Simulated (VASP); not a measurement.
# Gap opening lost to exchange screening in NaF: from a global hybrid to HSE06

Rock-salt NaF is an ultraviolet window material whose gap semilocal functionals make much too small. A hybrid functional opens the gap, but HSE, often preferred because its exchange converges faster with the k mesh, gives up part of the opening. The size of that part can be estimated by hand from the range parameter of the functional.

## The gap and the share of exact exchange

A global hybrid replaces a share $\alpha$ of the PBE exchange energy by exact exchange. In generalised Kohn–Sham theory its levels follow from

$$H(\alpha)=H_{\rm PBE}+\alpha\,(K-v_x),$$

where $v_x$ is the PBE exchange potential and

$$K\varphi(\mathbf r)=-\frac{e^2}{4\pi\varepsilon_0}\int\frac{\rho(\mathbf r,\mathbf r')}{|\mathbf r-\mathbf r'|}\,\varphi(\mathbf r')\,d^3r',\qquad \rho(\mathbf r,\mathbf r')=\sum_{j\,\rm filled}\varphi_j(\mathbf r)\varphi_j^*(\mathbf r').$$

The sum runs over filled states of one spin. The first approximation is to keep the orbitals fixed as $\alpha$ changes. The gap between valence top $v$ and conduction bottom $c$ is then linear in $\alpha$, with slope

$$\frac{dE_g}{d\alpha}=\langle c|K-v_x|c\rangle-\langle v|K-v_x|v\rangle .$$

## What HSE leaves out

HSE splits the interaction,

$$\frac1r=\frac{\mathrm{erfc}(\omega r)}{r}+\frac{\mathrm{erf}(\omega r)}{r},$$

and uses exact exchange for the first part only. The global hybrid therefore differs from HSE by $\alpha(K^{\rm LR}-v_x^{\rm LR})$, where LR marks the second, long-range part.

For small $x$, $\mathrm{erf}(x)=(2/\sqrt\pi)(x-x^3/3+\dots)$. The second approximation, $\omega r\ll1$, thus turns the long-range interaction into the constant $2\omega/\sqrt\pi$. Its exchange operator is

$$K^{\rm LR}\varphi_i=-\frac{e^2}{4\pi\varepsilon_0}\frac{2\omega}{\sqrt\pi}\sum_{j\,\rm filled}\varphi_j\langle\varphi_j|\varphi_i\rangle .$$

The sum returns $\varphi_i$ for a filled level and zero for an empty one. Filled levels go down by the full constant and empty levels stay put.

The semilocal term $v_x^{\rm LR}$ is neglected, the third approximation. For a constant interaction the exchange energy is proportional to the number of electrons, so its local potential is the same everywhere and shifts both edges alike. The loss is then

$$L^{\max}=\alpha\,\frac{e^2}{4\pi\varepsilon_0}\,\frac{2\omega}{\sqrt\pi}.$$

This is an upper bound for fixed orbitals and neglected $v_x^{\rm LR}$. The Fourier transform of $\mathrm{erf}(\omega r)/r$ is positive, so $K^{\rm LR}$ lowers level $i$ by

$$\frac{e^2}{4\pi\varepsilon_0}\int\frac{d^3k}{(2\pi)^3}\,\frac{4\pi}{k^2}\,e^{-k^2/4\omega^2}\sum_{j\,\rm filled}|\langle\varphi_j|e^{i\mathbf k\cdot\mathbf r}|\varphi_i\rangle|^2 .$$

By completeness the sum over $j$ lies between 0 and 1. With 1 in its place, the integral is the interaction at $r=0$, which is $2\omega/\sqrt\pi$. No filled level can fall further than that, and no empty level can rise.

## An exchange hole of finite size

The difference between the exchange at the two edges has a distribution over the distance $r$ that integrates to one. We model it by a Gaussian, $(2\pi\sigma^2)^{-3/2}e^{-r^2/2\sigma^2}$. With

$$\frac{\mathrm{erf}(\omega r)}{r}=\frac{2}{\sqrt\pi}\int_0^\omega e^{-t^2r^2}dt,\qquad \langle e^{-t^2r^2}\rangle=(1+2\sigma^2t^2)^{-3/2},$$

the mean interaction is

$$\left\langle\frac{\mathrm{erf}(\omega r)}{r}\right\rangle=\frac{2}{\sqrt\pi}\left[\frac{t}{\sqrt{1+2\sigma^2t^2}}\right]_0^\omega=\frac{2\omega}{\sqrt\pi}\,\frac{1}{\sqrt{1+2\omega^2\sigma^2}} .$$

The share of the largest loss that occurs, and the width it implies, are

$$q=\frac{1}{\sqrt{1+2\omega^2\sigma^2}},\qquad \sigma=\frac1\omega\sqrt{\frac{1/q^2-1}{2}} .$$

For $\omega\to\infty$ the mean tends to $\sqrt{2/\pi}/\sigma$, the Gaussian average of $1/r$, as it must when all exchange counts as long-range.

## The numbers for NaF

The starting structure came from the Crystallography Open Database. Both band edges lie at the zone centre.

| quantity | symbol | value | unit | origin |
| --- | --- | --- | --- | --- |
| k-point mesh of the calculation | $\mathbf{k}$ | 5×5×5 | – | setting of the run |
| k-point mesh of the PBE run | $\mathbf{k}_0$ | 8×8×8 | – | setting of the run |
| band edges (direct gap): valence top, conduction bottom (fractional k) | $\mathbf{k}_v, \mathbf{k}_c$ | (0, 0, 0), (0, 0, 0) | – | computed [1] |
| PBE gap | $E_g(0)$ | 6.281 | eV | computed [1] |
| share of exact exchange in the global hybrid | $\alpha_g$ | 0.25 | – | setting of the run |
| gap of that global hybrid | $E_g(\alpha_g)$ | 9.200 | eV | computed [2] |
| share of short-range exact exchange in HSE | $\alpha$ | 0.25 | – | setting of the run |
| range parameter of HSE06 | $\omega_6$ | 0.2 | 1/Å | setting of the run |
| computed HSE06 gap, used from here on to size the hole | $E_g^{HSE06}$ | 8.455 | eV | computed [3] |
| electronic dielectric constant, mean (field response) | $\varepsilon_\infty$ | 1.899 | – | computed [4] |
| functional and k mesh of the field response | $\mathbf{k}_\varepsilon$ | LDA, 12×12×12 | – | setting of the run |

[1] Computed: VASP 6.6.1, plane waves and PAW, Kohn-Sham DFT, PBE.

[2] Computed: VASP 6.6.1, plane waves and PAW, Kohn-Sham DFT, PBE0.

[3] Computed: VASP 6.6.1, plane waves and PAW, Kohn-Sham DFT, HSE06.

[4] Computed: VASP 6.6.1, plane waves and PAW, Kohn-Sham DFT, LDA.

Constants: $e^2/4\pi\varepsilon_0$ = 14.4 eV Å; $a_B$ = 0.52918 Å.

The slope follows from the two computed gaps:

$$\frac{dE_g}{d\alpha}=\frac{E_g(\alpha_g)-E_g(0)}{\alpha_g}=\frac{9.200-6.281}{0.2500}\ \text{eV}=11.68\ \text{eV}.$$

At the share used in HSE the global hybrid has the gap

$$E_g^{\rm glob}=6.281\ \text{eV}+0.2500\times11.68\ \text{eV}=9.201\ \text{eV}.$$

Since the two shares are equal, this only returns the PBE0 input, apart from rounding, and does not test linearity.

The range parameter $\omega_6$ is about 0.11 in units of $1/a_B$; in ångströms the largest loss is

$$L_6^{\max}=0.2500\times14.400\ \text{eV Å}\times\frac{2\times0.2000\ \text{Å}^{-1}}{\sqrt\pi}=0.8124\ \text{eV},$$

and the estimated HSE06 gap is

$$E_g^{06}=9.201\ \text{eV}-0.8124\ \text{eV}=8.389\ \text{eV}.$$

The computed HSE06 gap now serves to size the hole:

$$q=\frac{9.201-8.455}{0.8124}=0.918,$$

$$\sigma=\frac{1}{0.2000\ \text{Å}^{-1}}\sqrt{\frac{1/0.918^2-1}{2}}=1.5\ \text{Å}.$$

This width is fitted to the HSE06 gap and is no independent prediction.

HSE sets the long-range share to zero, whereas dielectric screening in a solid suggests $1/\varepsilon_\infty$, which is roughly one half in NaF. A global hybrid with that share would have the gap

$$E_g^{1/\varepsilon}=6.281\ \text{eV}+\frac{11.68\ \text{eV}}{1.899}=12.43\ \text{eV}.$$

This extrapolates the line to about twice the share at which it was fixed, and it applies long-range screening at all distances. It shows how strongly the gap depends on the choice of share, and is not a reliable gap for NaF.

| quantity | this estimate | held against | unit | estimate less reference |
| --- | --- | --- | --- | --- |
| HSE06 gap with the largest loss, against the HSE06 calculation | 8.389 | 8.455 (a) | eV | −0.066 (−0.8 %) |

(a) Full calculation, as in [3].

## Reading the comparison

The reference is an HSE06 calculation, not a measurement. The small percentage flatters the model, because the PBE0 gap, an input, supplies most of the estimate. The fair test is the loss itself: 0.812 eV estimated against 0.746 eV computed, about 9 % too much.

The sign is the one the bound requires. The finite range of exchange weakens the lowering of the valence edge and also lowers the conduction edge a little; both reduce the loss. The fitted width corresponds to a root-mean-square distance $\sqrt3\,\sigma$ of over 2.5 Å, more than we would expect for a hole confined to one fluoride ion. This argues for a contribution from the extended conduction state, or for something else that the fit has absorbed: the neglected semilocal term, the change of the orbitals, or an error in the gaps.

A possible source of such an error is the 5×5×5 mesh of the PBE0 run. Unscreened exchange converges slowly with the mesh, and the treatment of the Coulomb singularity shifts the filled levels much as the constant does. That it matters here is a conjecture, and its sign is not established.

So HSE06 gives up about a quarter of the gap opening of the global hybrid in NaF, and the constant alone predicts slightly more. The estimate suits this compact, ionic valence band. In covalent solids, with more extended valence states and a wider hole, or at larger $\omega$, the constant overstates the loss more strongly. A comparison with measured absorption would also need excitons, zero-point motion and spin–orbit coupling, all absent here.

## Which input limits the accuracy

The largest loss scales as $\alpha\omega$, and both are exact settings. What limits it as an estimate of the true loss is the hole width: for small $\omega\sigma$ the relative reduction is $1-q\approx\omega^2\sigma^2$.

For $\sigma$ itself the limiting input is the PBE0 gap. The width rests on the 0.066 eV between the largest and the computed loss, and grows roughly as the square root of that difference. A PBE0 gap wrong by 0.03 eV would change $\sigma$ by roughly a quarter, a higher gap giving a narrower hole, while changing the computed loss by only about 4 %.

Wall times in the study that this comes from, which may hold more runs than are used here (VASP, NaF, 2 atoms, cutoff 460 eV), all on 4 MPI ranks of AMD EPYC 7R43 (Zen 3), shared host:

| run | level | k-mesh | wall time |
| --- | --- | --- | --- |
| relaxation of atoms | LDA | 8×8×8 | 2.8 s |
| SCF and bands | PBE | 8×8×8 | 8.2 s |
| SCF and bands | HSE06 | 5×5×5 | 6 min |
| dielectric response | LDA | 12×12×12 | 53 s |
| SCF and bands | PBE0 | 5×5×5 | 6.2 min |
